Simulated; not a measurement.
# Optical spectrum of Mg2Ge, level by level

How far do the settings move the optical read-outs of Mg2Ge? The cell comes from an older database entry, whose edges can differ from later determinations, mostly by under a per cent.

Main program and level: unnamed code; DFT, PBE, plane-wave PAW, default files, scalar-relativistic, independent-particle optical response without local fields.

The database entry behind the starting cell differs from later determinations by our own check (0.1 to 0.3 % short, probably kX units), so it need not match the best structure at ambient conditions.

**1. Starting point**

The structure is cubic, space group Fm-3m (No. 225). The conventional cell has a = 6.378 Å, b = 6.378 Å, c = 6.378 Å, α = 90.00°, β = 90.00°, γ = 90.00°. Nearest to Ge lie 8 Mg at 2.76 Å. Mg has 4 Ge at 2.76 Å nearest. Farther neighbours are not listed.

**2. Spectrum**

With the density converged, the vertical transitions are summed over the zone.

input.yaml reads:

```yaml
crystal:
  lattice:
    - [0.0, 3.189, 3.189]
    - [3.189, 0.0, 3.189]
    - [3.189, 3.189, 0.0]
  atoms:
    - { symbol: Ge, position: [0.0, 0.0, 0.0] }
    - { symbol: Mg, position: [0.75, 0.75, 0.75] }
    - { symbol: Mg, position: [0.25, 0.25, 0.25] }
kpoints:
  mp_grid: { grid: [8, 8, 8] }
scf:
  occupations: { method: fermi_dirac, width: 0.1 }
hamiltonian:
  xc: pbe
  pseudopotentials: { kind: paw }
output:
  optics:
    e_range: [0, 25]
    de: 0.05
    sigma: 0.2
    drude_damping: 0.1
    nscf_kmesh: { grid: [11, 11, 11] }
    bands: auto
```

On the command line:

```
$ dft run input.yaml --threads 2 --pin off --max-ram 5120MiB --backend cpu --events-out ev --progress --plain --runs-dir out
```

Numbers of over 12 decimals in the logs are rounded to 6 here.

What it wrote:

```text
[...]
Crystal: 3 atoms, lattice volume = 64.862 Å³
Basis set: ecut = 420 eV, 1243 PW (Γ)
Bands: 21, of which v1, the nominal top of the filled ones, is band 17 counted from 1 (16 counted from 0)
[...]
Space group: Fm-3m (ITA 225), of the structure as read, at distance tolerance 4.0e-5 Å
k-points: 29 of 512
[...]
preconditioner: auto → none  [insulator: Δε(μ)=0.325 eV  Ē_g=7.380 eV  σ=0.100 eV  W_gap=0.53  n_scr=14 (ndim 8)  ℏωp=13.0 eV  f_vac=0.038  D(μ)=0.20/eV (n_scr^D=0)  ε∞_Penn≈4.1]
[...]
SCF 1 converged in 8 iterations: F = -8143.409628 eV  dr2 = 7.35e-13
[...]
SCF converged after 8 iterations
Free energy (F): -8143.409628 eV
[...]
Fermi energy:    7.060914 eV
[...]
(head of the table of spectra)
# eps_inf(xx yy zz) = 17.610288 17.610288 17.610288
# eps_inf_bands = all
# eps_inf_summed_bands(xx yy zz) = 17.586799 17.586799 17.586799
# eps_inf_completed(xx yy zz) = 17.610288 17.610288 17.610288
# k_sum = mesh_cells
# eps2_relative_error = 0.0010
# eps_inf_relative_error = 0.0037
# smearing_carriers = left_out (output.optics.smearing_carriers)
# f_sum_n_eff(xx yy zz) = 15.594752 15.594752 15.594752 of n_electrons = 34.000000
# f_sum_n_eff_momentum_only(xx yy zz) = 9.468270 9.468270 9.468270
# n_bands = 80
# n_bands_set_by = photon_energy
# valid_up_to_ev = 47.496821
# evaluated_top_ev = 129.950000
# all_electron_strengths = true
# band_completion = completed
# lanczos_steps = 5
# wanted_up_to_ev = 35.035173
# change_inside_cells = 0.0001 (estimated)
```

The job ended after 20 s (2 threads of Intel Xeon 6975P-C (Granite Rapids), shared host; peak memory 0.94 GiB; 38 s of CPU time).

This step gave:

```
electronic dielectric constant ε∞, mean over x, y and z (by symmetry where fewer were run)                                                          : 17.61
absorption onset, first axis (α over 10⁴ cm⁻¹, or the direct gap if that lies higher)                                                               : 1.213 eV
main peak of Im epsilon, first axis                                                                                                                 : 2.705 eV
centre of weight of the strongest loss peak in the window                                                                                           : 12.71 eV
photocurrent from vertical transitions in a film 500 nm thick on a perfect mirror (two passes), AM1.5G, no front reflection, all carriers collected : 40.17 mA/cm²
least direct gap on the mesh                                                                                                                        : 1.061 eV
bands summed                                                                                                                                        : 80
spectra valid up to                                                                                                                                 : 47.50 eV
program's estimate of the k-sum error in Im epsilon                                                                                                 : 0.1 %
electrons in the f-sum                                                                                                                              : 15.59
```

The Im ε, any direction has structure finer than the step of the table below, so its rows give means over 1 eV, whole bins alone (the curve runs from 0 to 25 eV). Peaks (eV: height): 2.7: 56.5.

The Im ε, any direction by photon energy; means over each step:

```tsv
photon energy (eV)	Im ε, any direction
1	0.478
2	17.4
3	36.2
4	12.0
5	5.02
6	2.29
7	1.13
8	0.619
9	0.342
10	0.231
11	0.183
12	0.149
13	0.130
14	0.168
15	0.123
16	0.0916
17	0.0732
18	0.0666
19	0.0623
20	0.0486
21	0.0295
22	0.0234
23	0.0162
24	0.0154
```

**3. Volume, -4 %**

Deforming the cell changes overlaps and with them gaps and oscillator strengths.

Changes to input.yaml since step 2:

```diff
@@ -2,5 +2,5 @@
   lattice:
-    - [0.0, 3.189, 3.189]
-    - [3.189, 0.0, 3.189]
-    - [3.189, 3.189, 0.0]
+    - [0.0, 3.145900122, 3.145900122]
+    - [3.145900122, 0.0, 3.145900122]
+    - [3.145900122, 3.145900122, 0.0]
   atoms:
```

What it wrote:

```text
[...]
Crystal: 3 atoms, lattice volume = 62.268 Å³
Basis set: ecut = 420 eV, 1243 PW (Γ)
Bands: 21, of which v1, the nominal top of the filled ones, is band 17 counted from 1 (16 counted from 0)
[...]
k-points: 29 of 512
[...]
SCF 1 converged in 8 iterations: F = -8143.374163 eV  dr2 = 2.33e-13
[...]
SCF converged after 8 iterations
Free energy (F): -8143.374163 eV
[...]
Fermi energy:    7.445251 eV
[...]
(head of the table of spectra)
# eps_inf(xx yy zz) = 16.648498 16.648498 16.648498
# eps_inf_bands = all
# eps_inf_summed_bands(xx yy zz) = 16.624406 16.624406 16.624406
# eps_inf_completed(xx yy zz) = 16.648498 16.648498 16.648498
# k_sum = mesh_cells
# eps2_relative_error = 0.0009
# eps_inf_relative_error = 0.0037
# smearing_carriers = left_out (output.optics.smearing_carriers)
# f_sum_n_eff(xx yy zz) = 15.710393 15.710393 15.710393 of n_electrons = 34.000000
# f_sum_n_eff_momentum_only(xx yy zz) = 9.472853 9.472853 9.472853
# n_bands = 79
# n_bands_set_by = photon_energy
# valid_up_to_ev = 48.101219
# evaluated_top_ev = 131.200000
# all_electron_strengths = true
# band_completion = completed
# lanczos_steps = 5
# wanted_up_to_ev = 35.738979
# change_inside_cells = 0.0001 (estimated)
```

The job ended after 19 s (2 threads; peak memory 0.91 GiB; 38 s of CPU time).

This step gave:

| Property | Result |
| --- | --- |
| electronic dielectric constant ε∞, mean over x, y and z (by symmetry where fewer were run) | 16.65 |
| absorption onset, first axis (α over 10⁴ cm⁻¹, or the direct gap if that lies higher) | 1.431 eV |
| main peak of Im epsilon, first axis | 2.823 eV |
| centre of weight of the strongest loss peak in the window | 12.98 eV |
| photocurrent from vertical transitions in a film 500 nm thick on a perfect mirror (two passes), AM1.5G, no front reflection, all carriers collected | 31.97 mA/cm² |
| least direct gap on the mesh | 1.294 eV |
| bands summed | 79 |
| spectra valid up to | 48.10 eV |
| program's estimate of the k-sum error in Im epsilon | 0.09 % |
| electrons in the f-sum | 15.71 |

The atoms keep their fractional positions in the strained cell; they aren't relaxed.

The Im ε has structure finer than the step of the table below, so its rows give means over 1 eV, whole bins alone (the curve runs from 0 to 25 eV). Peaks (eV: height): base run 2.7: 56.5; volume, -4 % 2.8: 55.1.

The runs together. Table of Im ε by photon energy; means over each step:

```tsv
photon energy (eV)	base run	volume, -4 %
1	0.478	0.148
2	17.4	12.5
3	36.2	38.4
4	12.0	13.6
5	5.02	5.55
6	2.29	2.53
7	1.13	1.26
8	0.619	0.709
9	0.342	0.387
10	0.231	0.253
11	0.183	0.194
12	0.149	0.159
13	0.130	0.132
14	0.168	0.151
15	0.123	0.140
16	0.0916	0.101
17	0.0732	0.0785
18	0.0666	0.0670
19	0.0623	0.0656
20	0.0486	0.0584
21	0.0295	0.0378
22	0.0234	0.0264
23	0.0162	0.0211
24	0.0154	0.0165
```

ε∞ goes from 17.6 to 16.6, the least direct gap goes from 1.06 to 1.29 eV, the onset goes from 1.21 to 1.43 eV and the main peak goes from 2.70 to 2.82 eV, at about the same cost.

**4. Spin-orbit coupling**

Does spin-orbit coupling matter here? It needs spinor wave functions, so it costs several times more.

This step: DFT, PBE, plane-wave PAW, default files, with spin-orbit coupling, independent-particle optical response without local fields.

input.yaml reads:

```yaml
crystal:
  lattice:
    - [0.0, 3.189, 3.189]
    - [3.189, 0.0, 3.189]
    - [3.189, 3.189, 0.0]
  atoms:
    - { symbol: Ge, position: [0.0, 0.0, 0.0] }
    - { symbol: Mg, position: [0.75, 0.75, 0.75] }
    - { symbol: Mg, position: [0.25, 0.25, 0.25] }
kpoints:
  mp_grid: { grid: [8, 8, 8] }
scf:
  occupations: { method: fermi_dirac, width: 0.1 }
hamiltonian:
  xc: pbe
  pseudopotentials: { kind: paw_fr }
magnetization:
  noncollinear: true
  spin_orbit: true
output:
  optics:
    e_range: [0, 15]
    de: 0.05
    sigma: 0.2
    drude_damping: 0.1
    nscf_kmesh: { grid: [11, 11, 11] }
    bands: { spectra_wanted_up_to: 15 }
```

What it wrote:

```text
[...]
Crystal: 3 atoms, lattice volume = 64.862 Å³
Basis set: ecut = 420 eV, 1243 PW (Γ)
Bands: 42, of which v1, the nominal top of the filled ones, is band 34 counted from 1 (33 counted from 0)
[...]
k-points: 29 of 512
[...]
SCF 1 converged in 13 iterations: F = -8143.590924 eV  dr2 = 5.39e-13
[...]
SCF converged after 13 iterations
Magnetization: |M| = 0.0000 μB,  M = (+0.0000, +0.0000, +0.0000) μB
[...]
Free energy (F): -8143.590924 eV
[...]
Fermi energy:    7.067241 eV
[...]
(head of the table of spectra)
# eps_inf(xx yy zz) = 17.617295 17.617295 17.617295
# eps_inf_bands = all
# eps_inf_summed_bands(xx yy zz) = 17.575394 17.575394 17.575394
# eps_inf_completed(xx yy zz) = 17.617295 17.617295 17.617295
# k_sum = mesh_cells
# eps2_relative_error = 0.0010
# eps_inf_relative_error = 0.0037
# smearing_carriers = left_out (output.optics.smearing_carriers)
# f_sum_n_eff(xx yy zz) = 11.209411 11.209411 11.209411 of n_electrons = 34.000000
# f_sum_n_eff_momentum_only(xx yy zz) = 8.610729 8.610729 8.610729
# n_bands = 90
# n_bands_set_by = photon_energy
# valid_up_to_ev = 24.798490
# evaluated_top_ev = 106.750000
# all_electron_strengths = true
# band_completion = completed
# lanczos_steps = 7
# wanted_up_to_ev = 15.000000
# change_inside_cells = 0.0002 (estimated)
```

Elapsed: 1.9 min, on 2 threads; peak memory 1.8 GiB; 3.1 min of CPU time.

This step gave:

```
electronic dielectric constant ε∞, mean over x, y and z (by symmetry where fewer were run)                                                          : 17.62
absorption onset, first axis (α over 10⁴ cm⁻¹, or the direct gap if that lies higher)                                                               : 1.209 eV
main peak of Im epsilon, first axis                                                                                                                 : 2.702 eV
photocurrent from vertical transitions in a film 500 nm thick on a perfect mirror (two passes), AM1.5G, no front reflection, all carriers collected : 41.29 mA/cm²
least direct gap on the mesh                                                                                                                        : 0.9985 eV
bands summed                                                                                                                                        : 90
spectra valid up to                                                                                                                                 : 24.80 eV
program's estimate of the k-sum error in Im epsilon                                                                                                 : 0.1 %
electrons in the f-sum                                                                                                                              : 11.21
```

The gap is nearly closed at this step, so fixed occupations are doubtful.

The runs together. Im ε against photon energy; read off at these points:

```tsv
photon energy (eV)	base run	spin-orbit coupling
0.50	0	5.8e-5
1.00	0.207	0.257
1.50	1.93	2.04
2.00	17.0	16.8
2.50	43.9	44.0
2.70	56.5	56.5
3.00	33.8	33.7
3.50	20.4	20.3
4.00	11.1	11.2
4.50	6.83	6.85
5.00	5.09	5.09
5.50	3.08	3.09
6.00	2.29	2.28
6.50	1.57	1.58
7.00	1.09	1.10
7.50	0.848	0.849
8.00	0.608	0.609
8.50	0.430	0.431
9.00	0.342	0.342
9.50	0.266	0.267
10.00	0.228	0.229
10.50	0.205	0.205
11.00	0.180	0.181
11.50	0.169	0.169
12.00	0.150	0.150
12.50	0.132	0.132
13.00	0.129	0.129
13.50	0.133	0.133
14.00	0.193	0.193
14.50	0.146	0.147
15.00	0.124	0.124
15.50	0.105	-
16.00	0.0910	-
16.50	0.0809	-
17.00	0.0715	-
17.50	0.0677	-
18.00	0.0645	-
18.50	0.0704	-
19.00	0.0581	-
19.50	0.0624	-
20.00	0.0470	-
20.50	0.0379	-
21.00	0.0279	-
21.50	0.0264	-
22.00	0.0233	-
22.50	0.0207	-
23.00	0.0154	-
23.50	0.0154	-
24.00	0.0155	-
24.50	0.0154	-
25.00	0.0243	-
```

ε∞ stays at 17.6, the least direct gap goes from 1.06 to 0.999 eV, the onset stays at 1.21 eV and the main peak stays at 2.70 eV, at 5.8 times the base run's time.

**5. Settings drawn wide**

A setting or two is moved away from the usual value to see whether the spectrum cares.

This step: DFT, PBE, plane-wave PAW, default files, scalar-relativistic, independent-particle optical response without local fields.

input.yaml, the sections that differ from step 4:

```yaml
scf:
  occupations: { method: fermi_dirac, width: 0.1 }
  initial_density: { chi_scale: 0.1 }
hamiltonian:
  xc: pbe
  pseudopotentials: { kind: paw }
output:
  optics:
    e_range: [0, 25]
    de: 0.05
    sigma: 0.2
    drude_damping: 0.1
    nscf_kmesh: { grid: [11, 11, 11] }
    bands: auto
# crystal, kpoints: as in step 4
# magnetization: removed
```

What it wrote:

```text
[...]
Crystal: 3 atoms, lattice volume = 64.862 Å³
Basis set: ecut = 420 eV, 1243 PW (Γ)
Bands: 21, of which v1, the nominal top of the filled ones, is band 17 counted from 1 (16 counted from 0)
[...]
k-points: 29 of 512
[...]
SCF 1 converged in 9 iterations: F = -8143.409628 eV  dr2 = 1.26e-12
[...]
SCF converged after 9 iterations
Free energy (F): -8143.409628 eV
[...]
Fermi energy:    7.060914 eV
[...]
(head of the table of spectra)
# eps_inf(xx yy zz) = 17.610285 17.610285 17.610285
# eps_inf_bands = all
# eps_inf_summed_bands(xx yy zz) = 17.586796 17.586796 17.586796
# eps_inf_completed(xx yy zz) = 17.610285 17.610285 17.610285
# k_sum = mesh_cells
# eps2_relative_error = 0.0010
# eps_inf_relative_error = 0.0037
# smearing_carriers = left_out (output.optics.smearing_carriers)
# f_sum_n_eff(xx yy zz) = 15.594752 15.594752 15.594752 of n_electrons = 34.000000
# f_sum_n_eff_momentum_only(xx yy zz) = 9.468270 9.468270 9.468270
# n_bands = 80
# n_bands_set_by = photon_energy
# valid_up_to_ev = 47.496821
# evaluated_top_ev = 129.950000
# all_electron_strengths = true
# band_completion = completed
# lanczos_steps = 5
# wanted_up_to_ev = 35.035173
# change_inside_cells = 0.0001 (estimated)
```

It took 19 s on 2 threads; peak memory 0.92 GiB.

Read-outs, printed or worked out from the files:

* electronic dielectric constant ε∞, mean over x, y and z (by symmetry where fewer were run): 17.61
* absorption onset, first axis (α over 10⁴ cm⁻¹, or the direct gap if that lies higher): 1.213 eV
* main peak of Im epsilon, first axis: 2.705 eV
* centre of weight of the strongest loss peak in the window: 12.71 eV
* photocurrent from vertical transitions in a film 500 nm thick on a perfect mirror (two passes), AM1.5G, no front reflection, all carriers collected: 40.17 mA/cm²
* least direct gap on the mesh: 1.061 eV
* bands summed: 80
* spectra valid up to: 47.50 eV
* electrons in the f-sum: 15.59

The Im ε has structure finer than the step of the table below, so its rows give means over 1 eV, whole bins alone (the curve runs from 0 to 25 eV). Peaks (eV: height): base run 2.7: 56.5; settings drawn wide 2.7: 56.5.

The runs together. Table of Im ε by photon energy; means over each step:

```tsv
photon energy (eV)	base run	settings drawn wide
1	0.478	0.478
2	17.4	17.4
3	36.2	36.2
4	12.0	12.0
5	5.02	5.02
6	2.29	2.29
7	1.13	1.13
8	0.619	0.619
9	0.342	0.342
10	0.231	0.231
11	0.183	0.183
12	0.149	0.149
13	0.130	0.130
14	0.168	0.168
15	0.123	0.123
16	0.0916	0.0916
17	0.0732	0.0732
18	0.0666	0.0666
19	0.0623	0.0623
20	0.0486	0.0486
21	0.0295	0.0295
22	0.0234	0.0234
23	0.0162	0.0162
24	0.0154	0.0154
```

ε∞ stays at 17.6, the least direct gap stays at 1.06 eV, the onset stays at 1.21 eV and the main peak stays at 2.70 eV, at about the same cost.

**6. Settings drawn wide**

The geometry of step 2 again, with the search for a lower state changed.

A run with unusual but legal settings.

Changes to input.yaml since step 5:

```diff
@@ -13,3 +13,3 @@
   occupations: { method: fermi_dirac, width: 0.1 }
-  initial_density: { chi_scale: 0.1 }
+  lower_state_search: standard
 hamiltonian:
```

What it wrote:

```text
[...]
Crystal: 3 atoms, lattice volume = 64.862 Å³
Basis set: ecut = 420 eV, 1243 PW (Γ)
Bands: 21, of which v1, the nominal top of the filled ones, is band 17 counted from 1 (16 counted from 0)
[...]
k-points: 29 of 512
[...]
SCF 1 converged in 8 iterations: F = -8143.409628 eV  dr2 = 7.35e-13
[...]
SCF converged after 8 iterations
Free energy (F): -8143.409628 eV
[...]
Fermi energy:    7.060914 eV
[...]
(head of the table of spectra)
# eps_inf(xx yy zz) = 17.610288 17.610288 17.610288
# eps_inf_bands = all
# eps_inf_summed_bands(xx yy zz) = 17.586799 17.586799 17.586799
# eps_inf_completed(xx yy zz) = 17.610288 17.610288 17.610288
# k_sum = mesh_cells
# eps2_relative_error = 0.0010
# eps_inf_relative_error = 0.0037
# smearing_carriers = left_out (output.optics.smearing_carriers)
# f_sum_n_eff(xx yy zz) = 15.594752 15.594752 15.594752 of n_electrons = 34.000000
# f_sum_n_eff_momentum_only(xx yy zz) = 9.468270 9.468270 9.468270
# n_bands = 80
# n_bands_set_by = photon_energy
# valid_up_to_ev = 47.496821
# evaluated_top_ev = 129.950000
# all_electron_strengths = true
# band_completion = completed
# lanczos_steps = 5
# wanted_up_to_ev = 35.035173
# change_inside_cells = 0.0001 (estimated)
```

Elapsed: 19 s, on 2 threads; peak memory 0.94 GiB; 37 s of CPU time.

The Im ε has structure finer than the step of the table below, so its rows give means over 1 eV, whole bins alone (the curve runs from 0 to 25 eV). Peaks (eV: height): base run 2.7: 56.5; settings drawn wide 2.7: 56.5.

The runs together. Table of Im ε by photon energy; means over each step:

(Unchanged from step 5.)

ε∞ stays at 17.6, the least direct gap stays at 1.06 eV, the onset stays at 1.21 eV and the main peak stays at 2.70 eV, at about the same cost.

**7. The ladder**

Times are for 2 threads of Intel Xeon 6975P-C (Granite Rapids), shared host. Results by setting:

```tsv
no.	run	least direct gap on the mesh (eV)	absorption onset, first axis (α over 10⁴ cm⁻¹, or the direct gap if that lies higher) (eV)	electronic dielectric constant ε∞, mean over x, y and z (by symmetry where fewer were run)	main peak of Im epsilon, first axis (eV)	time	memory (GiB)
1	spectrum	1.061	1.213	17.61	2.705	20 s	0.94
2	volume, -4 %	1.294	1.431	16.65	2.823	19 s	0.91
3	spin-orbit coupling	0.9985	1.209	17.62	2.702	1.9 min	1.8
4	settings drawn wide	1.061	1.213	17.61	2.705	19 s	0.92
5	settings drawn wide	1.061	1.213	17.61	2.705	19 s	0.94
```

**8. Outcome**

```yaml
electronic_dielectric_constant_eps_infinity_mean_over_x_y_and_z_by_symmetry_where_fewer_were_run_independent_particles: 17.6
absorption_onset_first_axis_alpha_over_1e4_cm_minus1_or_the_direct_gap_if_that_lies_higher: 1.21 eV
main_peak_of_im_epsilon_first_axis: 2.70 eV
centre_of_weight_of_the_strongest_loss_peak_in_the_window_first_axis: 12.7 eV
photocurrent_from_vertical_transitions_in_a_film_500_nm_thick_on_a_perfect_mirror_two_passes_am1p5g_no_front_reflection_all_carriers_collected: 40.2 mA/cm²
```

**Reading.** ε∞ moves most in “volume, -4 %” (-5 %). It changes by under 1 % in “spin-orbit coupling”, “settings drawn wide” and “settings drawn wide”. The absorption coefficient passes 10⁴ cm⁻¹ at 1.21 eV, in the infrared, so it absorbs across the visible. Across the runs of step 7 the least direct gap on the mesh runs from 0.999 eV (spin-orbit coupling) to 1.29 eV (volume, -4 %), while the wall time spans a factor of 6.1. Excitons and phonon-assisted transitions are missing, and so are local fields; PBE gaps are as a rule too small, which pulls the onset down and ε∞ up. In the base run ε includes the program's bounded estimate of what the bands above those summed add.

[Logs are printed without paths, hosts, clocks, repeated set-up lines and the standing remarks that a program may print on its own settings, such as how far it seeks lower states.]

[Hosts, paths, dates, database ids (printed as entryN), source tags and the programs' standing remarks are cut or masked in the printed files.]
